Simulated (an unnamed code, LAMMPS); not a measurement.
**How settings change the result for liquid Al2O3 at 2363 K (130 atoms)**

One fixed geometry of liquid Al2O3 at 2363 K (130 atoms) is solved on a ladder of settings. A setting counts as converged where the r.m.s. difference of forces stays under 1 % of the r.m.s. force.

Program: the unnamed code. Level of theory: Kohn-Sham DFT, PBE, PAW (set soft_2), plane waves. Results are calculated unless marked as measured.

### 1. The starting structure

The cell holds 130 atoms: 52 Al and 78 O. Cell: a = 11.449 Å, b = 11.449 Å, c = 11.449 Å, α = 90.0°, β = 90.0°, γ = 90.0°. 130 atoms (52 Al, 78 O) placed at random at 2.93 g/cm³, melted at 4500 K for 20 ps at fixed volume with the Morse and Coulomb pair potential with partial charges (Pedone, Malavasi, Menziani, Cormack and Segre, J. Phys. Chem. B 110, 11780 (2006)). Snapshot at the end of a hold of 20 ps at 2363 K and fixed volume.

Limits known from the start: The starting topology of bonds comes from the classical model, and needn't be the one that DFT or experiment would give. Sampling is at Γ alone, for a cell whose shortest periodic width is 11 Å.

### 2. The classical run that made the cell

A classical potential supplies the starting structure, since it reaches far longer times than DFT.

This step: classical MD, Morse and Coulomb pair potential with partial charges (Pedone, Malavasi, Menziani, Cormack and Segre, J. Phys. Chem. B 110, 11780 (2006)) (LAMMPS 22 Jul 2025 - Update 4).

File in.lmp:

```
# melt-quench of Al52O78
units metal
atom_style charge
boundary p p p
region box block 0 11.4492 0 11.4492 0 11.4492
create_box 2 box
mass 1 26.9815   # Al
mass 2 15.9990   # O
create_atoms 1 random 52 124112 NULL overlap 1.5 maxtry 2000
create_atoms 2 random 78 124119 NULL overlap 1.5 maxtry 2000
pair_style hybrid/overlay pedone 5.5 coul/long 8.0
pair_coeff * * coul/long
pair_coeff 1 2 pedone 0.361581 1.900442 2.164818 0.9   # Al-O
pair_coeff 2 2 pedone 0.042395 1.379316 3.618701 22   # O-O
set type 1 charge 1.8
set type 2 charge -1.2
kspace_style pppm 1.0e-4
neigh_modify delay 0 every 1 check yes
thermo_style custom step time temp pe press density
thermo_modify norm yes
timestep 0.002
thermo 100
min_style cg
minimize 1e-4 1e-4 200 2000
reset_timestep 0
velocity all create 4500 124113 mom yes dist gaussian
fix lim all nve/limit 0.05
fix lan all langevin 4500 4500 0.2 124114 zero yes
thermo 500
run 1000 post no
unfix lim
unfix lan
thermo 1666
fix md all nvt temp 4500 4500 0.2
run 10000 post no
unfix md
thermo 1666
fix md all nvt temp 4500 2363 0.2
run 5000 post no
unfix md
compute msd all msd com yes
thermo 2500
fix md all nvt temp 2363 2363 0.2
run 10000 post no
print "== T2363: mean square displacement over the hold $(c_msd[4]:%.2f) A^2"
unfix md
uncompute msd
write_dump all custom T2363.dump id type xs ys zs modify sort id
```

Launch:

```sh
> lmp -in in.lmp -log none -nocite
```

Numbers of over 12 decimals in the logs are rounded to 6 here.

The program printed:

```text
LAMMPS (22 Jul 2025 - Update 4)
Created orthogonal box = (0 0 0) to (11.4492 11.4492 11.4492)
Created 52 atoms
Created 78 atoms
PPPM initialization ...
  G vector (1/distance) = 0.37772161
  grid = 12 12 12
  estimated relative force accuracy = 6.841831e-05
   Step          Time           Temp          PotEng         Press         Density
         0   0              0             -2.6237008      712180.44      2.9330996
        73   0.146          0             -13.419865     -44529.828      2.9330996
Minimization stats:
  Stopping criterion = energy tolerance
[... 18 lines left out ...]
   Step          Time           Temp          PotEng         Press         Density
[... 5 lines left out ...]
   Step          Time           Temp          PotEng         Press         Density
[... 2 lines left out ...]
     20000   40             2196.4609     -13.058073     -63912.187      2.9330996
     22500   45             2136.5274     -13.083156     -34918.309      2.9330996
     25000   50             2410.0954     -13.202536     -68845.306      2.9330996
     26000   52             2366.4756     -13.158178     -51067.221      2.9330996
== T2363: mean square displacement over the hold 30.57 A^2
```

### 3. Plane-wave single point

The first run fixes the reference, at a cutoff of 420 eV.

File input.yaml:

```yaml
crystal:
  lattice:
    - [11.4492, 0.0, 0.0]
    - [0.0, 11.4492, 0.0]
    - [0.0, 0.0, 11.4492]
  atoms:
    - { symbol: Al, position: [0.6795, 0.82715, 0.99308] }
    - { symbol: Al, position: [0.16152, 0.25099, 0.56662] }
    - { symbol: Al, position: [0.96478, 0.15438, 0.78968] }
    - { symbol: Al, position: [0.66041, 0.74807, 0.43264] }
    - { symbol: Al, position: [0.03246, 0.82185, 0.78269] }
    - { symbol: Al, position: [0.43681, 0.61111, 0.11984] }
    - { symbol: Al, position: [0.70287, 0.9554, 0.25538] }
    - { symbol: Al, position: [0.8119, 0.28074, 0.52835] }
    - { symbol: Al, position: [0.25517, 0.3891, 0.08923] }
    - { symbol: Al, position: [0.66289, 0.60918, 0.20992] }
    - { symbol: Al, position: [0.23003, 0.42395, 0.38703] }
    - { symbol: Al, position: [0.90997, 0.48235, 0.06155] }
    - { symbol: Al, position: [0.54337, 0.94371, 0.78926] }
    - { symbol: Al, position: [0.4358, 0.29199, 0.46949] }
    - { symbol: Al, position: [0.19475, 0.17998, 0.25716] }
    - { symbol: Al, position: [0.01583, 0.49351, 0.49588] }
    - { symbol: Al, position: [0.71696, 0.14497, 0.71134] }
    - { symbol: Al, position: [0.7543, 0.98667, 0.53438] }
    - { symbol: Al, position: [0.23343, 0.62234, 0.2587] }
    - { symbol: Al, position: [0.64338, 0.21996, 0.33972] }
    - { symbol: Al, position: [0.37059, 0.60629, 0.50663] }
    - { symbol: Al, position: [0.1996, 0.00525, 0.75231] }
    - { symbol: Al, position: [0.40907, 0.37704, 0.90382] }
    - { symbol: Al, position: [0.45989, 0.5994, 0.82567] }
    - { symbol: Al, position: [0.98586, 0.57238, 0.75788] }
    - { symbol: Al, position: [0.23072, 0.70775, 0.74281] }
    - { symbol: Al, position: [0.82618, 0.90654, 0.78879] }
    - { symbol: Al, position: [0.6097, 0.50267, 0.45213] }
    - { symbol: Al, position: [0.51008, 0.3517, 0.17831] }
    - { symbol: Al, position: [0.6906, 0.32171, 0.96056] }
    - { symbol: Al, position: [0.24536, 0.96871, 0.40005] }
    - { symbol: Al, position: [0.05457, 0.24378, 0.03217] }
    [... 92 atom lines left out ...]
    - { symbol: O, position: [0.4606, 0.89032, 0.89894] }
    - { symbol: O, position: [0.35222, 0.71322, 0.24356] }
    - { symbol: O, position: [0.24978, 0.38894, 0.91659] }
    - { symbol: O, position: [0.00258, 0.42189, 0.76295] }
    - { symbol: O, position: [0.63002, 0.33366, 0.44175] }
    - { symbol: O, position: [0.71183, 0.32483, 0.68038] }
kpoints:
  mp_grid: { grid: [1, 1, 1] }
hamiltonian:
  xc: pbe
scf:
  occupations: { method: fermi_dirac, width: 0.204 }
output:
  forces: true
  stress: true
  populations: true
  dos:
    method: { smearing: { sigma: 0.1 } }
    de: 0.1
    projected: { site_lists: { Al: [Al], O: [O] } }
  eigenvalues: true
  write_density: true
  write_potential: true
  volumetric_format: npy
  elf: true
```

Launch:

```sh
> dft run input.yaml --threads 4 --pin off --max-ram 8192MiB --backend cpu --events-out ev --progress --plain --runs-dir out
```

The program printed:

```text
band count auto-derived: 460 (N_el = 624.0; filled up to band 312; 442 by the electrons, moments and atoms)
Engine: dft, aarch64-unknown-linux-gnu
Pseudopotentials: kind: paw
Pseudopotential: Al, paw, valence charge 3, recommended cutoff 420 eV (normal), Al.paw
Pseudopotential: O, paw, valence charge 6, recommended cutoff 420 eV (normal), O.paw
[... 5 lines on functional and potentials left out ...]
Crystal: 130 atoms, lattice volume = 1500.809 Å³
Basis set: ecut = 420 eV, 29423 PW (Γ), exchange–correlation on 160×160×160 points (8 copies of the dense FFT grid, shifted against one another)
Bands: 460, of which v1, the nominal top of the filled ones, is band 312 counted from 1 (311 counted from 0)
Symmetry: 1 space group operations
Space group: P1 (ITA 1), of the structure as read, at distance tolerance 1.1e-4 Å
k-points: 1
[... 5 lines on functional and potentials left out ...]
Initial density: superposition of atomic densities (neutral atoms: chi_scale 0, normalization atom), corrected by the library's trained network
Initial wavefunctions: pseudopotential atomic-orbital guess
Functional: x = pbe(κ = 0.804, μ = 0.219515), c = pbe(β = 0.066725)
SCF iter   1: F=—  HF=-72330.036847 eV  |F-HF|=—  |Δ(HF+E_count)|=         —  Δρ=3.35e-3  dr2=2.45e-1  ethr=1.77e-3  ⟨swp⟩=5.0  Hψ=1949  notcnv=0  defer=68
preconditioner: auto → Resta (q_TF=auto, 2.357 Å⁻¹)  ε∞=3.5  [insulator: Δε(μ)=1.565 eV  Ē_g=15.034 eV  σ=0.204 eV  W_gap=0.95  n_scr=340 (ndim 8)  ℏωp=23.9 eV  f_vac=0.048  D(μ)=0.65/eV (n_scr^D=0)  ε∞_Penn≈3.5]
SCF iter   2: F=—  HF=-72330.008724 eV  |F-HF|=—  |Δ(HF+E_count)|=   2.81e-2  Δρ=1.94e-3  dr2=5.60e-2  ethr=3.93e-5  ⟨swp⟩=3.0  Hψ=788  notcnv=0  defer=68
SCF iter   3: F=—  HF=-72330.009682 eV  |F-HF|=—  |Δ(HF+E_count)|=   9.58e-4  Δρ=8.77e-4  dr2=1.83e-2  ethr=8.98e-6  ⟨swp⟩=3.0  Hψ=623  notcnv=0  defer=68
SCF iter   4: F=—  HF=-72330.009715 eV  |F-HF|=—  |Δ(HF+E_count)|=   3.27e-5  Δρ=3.14e-4  dr2=1.54e-3  ethr=2.93e-6  ⟨swp⟩=2.0  Hψ=608  notcnv=0  defer=68
SCF iter   5: F=—  HF=-72330.009895 eV  |F-HF|=—  |Δ(HF+E_count)|=   1.81e-4  Δρ=1.77e-4  dr2=4.45e-4  ethr=2.46e-7  ⟨swp⟩=2.0  Hψ=635  notcnv=0  defer=68
SCF iter   6: F=—  HF=-72330.010005 eV  |F-HF|=—  |Δ(HF+E_count)|=   1.10e-4  Δρ=4.73e-5  dr2=3.69e-5  ethr=7.14e-8  ⟨swp⟩=2.0  Hψ=622  notcnv=0  defer=68
SCF iter   7: F=—  HF=-72330.009377 eV  |F-HF|=—  |Δ(HF+E_count)|=   6.28e-4  Δρ=3.26e-5  dr2=1.58e-5  ethr=5.92e-9  ⟨swp⟩=2.0  Hψ=774  notcnv=0  defer=68
SCF iter   8: F=—  HF=-72330.009382 eV  |F-HF|=—  |Δ(HF+E_count)|=   5.33e-6  Δρ=1.15e-5  dr2=2.23e-6  ethr=2.53e-9  ⟨swp⟩=2.0  Hψ=625  notcnv=0  defer=68
SCF iter   9: F=—  HF=-72330.009384 eV  |F-HF|=—  |Δ(HF+E_count)|=   2.12e-6  Δρ=7.84e-6  dr2=8.73e-7  ethr=3.58e-10  ⟨swp⟩=2.0  Hψ=625  notcnv=0  defer=68
SCF iter  10: F=-72330.009385 eV  HF=-72330.009385 eV  |F-HF|=5.08e-8  |Δ(HF+E_count)|=   7.51e-8  Δρ=2.35e-6  dr2=8.07e-8  ethr=1.60e-11  ⟨swp⟩=23.0  Hψ=3832  notcnv=0
SCF 1 converged in 10 iterations: F = -72330.009385 eV  dr2 = 8.07e-8
  greatest PAW one-centre occupation: 0.876 electrons in one spin orbital (limit 2), on the O atom at site 59 (counted from 0), in its partial waves of l = 0
SCF converged after 10 iterations
Free energy (F): -72330.009385 eV
Harris-Foulkes:  -72330.009385 eV  (|F-HF|=5.08e-8)
Internal energy: -72329.834413 eV  (E = F + TS)
E sigma→0 (E₀):  -72329.921899 eV
Entropy (-TS):   -0.174971 eV (-1.346 meV/atom)
Fermi energy:    6.483818 eV
--- Per-component energies (eV) ---
  E_band       = -1161.263249
  E_kinetic    = 15183.586743
  E_local      = -35467.163139  (includes V_loc(G=0)·N_el)
  E_nonlocal   = 4259.058910
  E_hartree    = 13420.903448
  E_xc         = -7896.654833
  E_vxc        = -8947.333554  (∫ρ·V_xc dr)
  E_paw        = -36682.962605  (= ΣΔE_a)
  E_vpaw       = -3031.403939  (= ΣTr[D̂ρ^β])
  E_aug_tail   = 0.195588  (compensation charges beyond the density's cutoff)
  E_ewald      = -25146.798525
  E_smearing   = -0.174971  (= −TS)
  E_closure    = -0.000000  (closes the sum)
  Σ components = -72330.009385   (vs F -72330.009385, Δ=0.00e0)
--- Forces (eV/Å), atoms counted from 1 ---
  atom   1  Al     0.51913051     2.69912685     0.76927619
  atom   2  Al     0.52494072    -2.81955621    -8.85258352
  atom   3  Al    -0.19374814    -2.34311377    -0.66763132
  atom   4  Al     1.70998088     2.02491199     0.12213815
  atom   5  Al     2.17832158     3.15346850    -0.50130310
  atom   6  Al    -2.18339953     0.89258375     2.44163251
  atom   7  Al    -3.85683546    -0.93068685     0.95083866
  atom   8  Al    -2.20311080    -3.04230094    -0.12783242
  atom   9  Al    -0.68372127     0.51759243     0.66469455
  atom  10  Al     4.81367234     3.77462297     0.64239908
  atom  11  Al    -0.50177239    -0.61821754     2.11458923
  atom  12  Al    -1.79774655    -2.59714116     0.79845915
  atom  13  Al    -0.78931626     2.30683740    -1.88957211
  atom  14  Al     2.07949758    -2.05843883     1.61234183
[...]
atom 129  O     -1.18499713     1.87195242     0.55338818
  atom 130  O      0.34533562    -0.56162125    -0.36994690
  max |Σ_I F_I| component: 2.77e-4 eV/Å
--- Stress (GPa, compression-positive) ---
        1.449385      -1.320746       2.274563
       -1.320736       7.055483       2.135572
        2.274567       2.135570       6.440368
  P = ⅓ Tr σ = 4.9817 GPa (49.817 kbar)
--- Band table (eV) ---
  k-point 0: bands = ["-14.9860", "-14.8646", "-14.7222", "-14.6426", [... 444 levels ...], "15.9517", "15.9838", "16.0407", "16.0897", "16.1161", "16.1350", "16.2002", "16.2510", "16.2686", "16.2801", "16.3306", "16.4012"]
--- Löwdin populations: 130 sites ---
  site symbol       q [e]
     0     Al      1.6858
     1     Al      1.5848
     2     Al      1.6881
[...]
129      O      6.7743
  spilling = 0.008719 (of n_electrons = 624.000000)
```

It took 32 s on 4 threads of Arm Neoverse V2, shared host; peak memory 2.1 GiB.

Numbers from this run:

```yaml
free_energy: -72330.0094 eV
free_energy_per_atom: -556.3847 eV/atom
scf_cycles: 10
pressure: 4.982 GPa
r_m_s_force_component: 2.558 eV/Å
longest_force: 13.23 eV/Å
fermi_energy: 6.484 eV
spacing_of_highest_filled_and_lowest_empty_level: 1.442 eV
levels_partly_filled_by_over_2_per_cent: 1
spilling_of_the_projection: 0.008719
```

The r.m.s. force component of 2.6 eV/Å and the pressure of 5.0 GPa set the scale for the differences below.

### 4. Support functions medium

With localised support functions most steps grow linearly with size, though the diagonalisation grows faster unless the density matrix is cut; this run measures error and cost at this size. Besides, the program derives a nominal cutoff of 464 eV for this run, against the reference's 420.

This step: Kohn-Sham DFT, PBE, PAW (set soft_2), localised support functions (medium) (unnamed code).

input.yaml, the sections that differ from step 3:

```yaml
scf:
  occupations: { method: fermi_dirac, width: 0.204 }
  eigensolver: { kind: { support_functions: { accuracy: medium } } }
  max_iter: 150
output:
  forces: true
  stress: true
  populations: true
  dos:
    method: { smearing: { sigma: 0.15 } }
    de: 0.1
    projected: { site_lists: { Al: [Al], O: [O] } }
  eigenvalues: true
# crystal, kpoints, hamiltonian: as in step 3
```

The program printed:

```text
Warning: scf.eigensolver.kind.support_functions: disabling space-group detection — the functions' gradient is summed over unrotated k-points, so no spatial operation reduces the k-mesh or symmetrises the density; time reversal is kept, so that k and −k are solved as one point where they differ and the mesh holds both, and exact exchange and, on two spinor components, a DFT+U term hold to it where the run has them: [...]
Warning: basis.ecutwfc = 464 eV, auto-derived: no grid that the accuracy of the support functions lays serves the files at the lower one that their records recommend; a deck with other species or settings can derive another value
settings of this run that can trade accuracy for cost: scf.eigensolver.kind.support_functions [...]
[...]
Crystal: 130 atoms, lattice volume = 1500.809 Å³
Basis set: ecut = 464 eV, 34049 PW (Γ), exchange–correlation on 180×180×180 points (8 copies of the dense FFT grid, shifted against one another)
Bands: 396, of which v1, the nominal top of the filled ones, is band 312 counted from 1 (311 counted from 0)
Symmetry: 1 space group operations
k-points: 1
[...]
SCF iter   1: F=—  HF=-72329.035411 eV  |F-HF|=—  |Δ(HF+E_count)|=         —  Δρ=1.36e-1  dr2=2.87e2  ethr=1.00e-1
[...]
SCF iter  13: F=—  HF=-72330.546440 eV  |F-HF|=—  |Δ(HF+E_count)|=   1.97e-3  Δρ=1.27e-5  dr2=2.69e-6  ethr=2.27e-9  κ⁻¹=8.5e-6(r=7)
SCF iter  14: F=-72330.550125 eV  HF=-72330.550126 eV  |F-HF|=2.05e-7  |Δ(HF+E_count)|=   3.69e-3  Δρ=7.69e-6  dr2=9.00e-7  ethr=4.31e-10
SCF 1 converged in 14 iterations: F = -72330.587541 eV  dr2 = 9.00e-7
[...]
output.dos: on the support functions the solved levels are converged up to 5.954 eV from the Fermi level, so that the curves end at 5.081 eV, below the run's highest bands: a larger scf.n_extra_bands or scf.max_iter (beside forces or a stress its default or more) can extend them
SCF converged after 14 iterations
Stability not checked: this state was not tested for a lower state beside it, because the mixer in use, unlike msr1, does not test its closes by its own steps (another_mixer; see scf.mixing.algorithm and scf.lower_state_search)
Free energy (F): -72330.587541 eV
[...]
Internal energy: -72330.412936 eV  (E = F + TS)
E sigma→0 (E₀):  -72330.500238 eV
Entropy (-TS):   -0.174605 eV (-1.343 meV/atom)
Fermi energy:    6.484490 eV
[...]
Σ components = -72330.587541   (vs F -72330.587541, Δ=0.00e0)
--- Forces (eV/Å), atoms counted from 1 ---
  atom   1  Al     0.51892565     2.69911274     0.76953288
  atom   2  Al     0.52584552    -2.81864957    -8.85029541
  atom   3  Al    -0.19376349    -2.34375725    -0.66696807
  atom   4  Al     1.71101292     2.02593554     0.12215350
[...]
atom 130  O      0.34420025    -0.56030793    -0.37003537
  max |Σ_I F_I| component: 1.94e-3 eV/Å
--- Stress (GPa, compression-positive) ---
        1.455702      -1.321622       2.274416
       -1.321613       7.061294       2.135785
        2.274419       2.135781       6.445572
  P = ⅓ Tr σ = 4.9875 GPa (49.875 kbar)
--- Band table (eV) ---
[...]
--- Löwdin populations: 130 sites ---
  site symbol       q [e]
     0     Al      1.6863
     1     Al      1.5853
     2     Al      1.6886
[...]
129      O      6.7737
  spilling = 0.008757 (of n_electrons = 624.000000)
[...]
```

Elapsed: 3.1 min, on 4 threads; peak memory 4.3 GiB.

The program notes that the band table was not solved further than the SCF left it and it switched symmetry off.

Keys that differ from the reference: support_functions.accuracy = "medium" and scf.max_iter = 150.

Forces differ from the reference by 1.1 meV/Å r.m.s., 0.042 % of their size, well within a tolerance of 1 %; the energy by -4.4 meV/atom. It took 3.1 min and 14 cycles; the reference's time can't be set against it, since the two runs asked for unlike analyses.

(Continued in part 2 of 3.)

[Logs are printed without paths, hosts, clocks, repeated set-up lines and the standing remarks that a program may print on its own settings, such as how far it seeks lower states.]

[Hosts, paths, dates, database ids (printed as entryN), source tags and the programs' standing remarks are cut or masked in the printed files.]
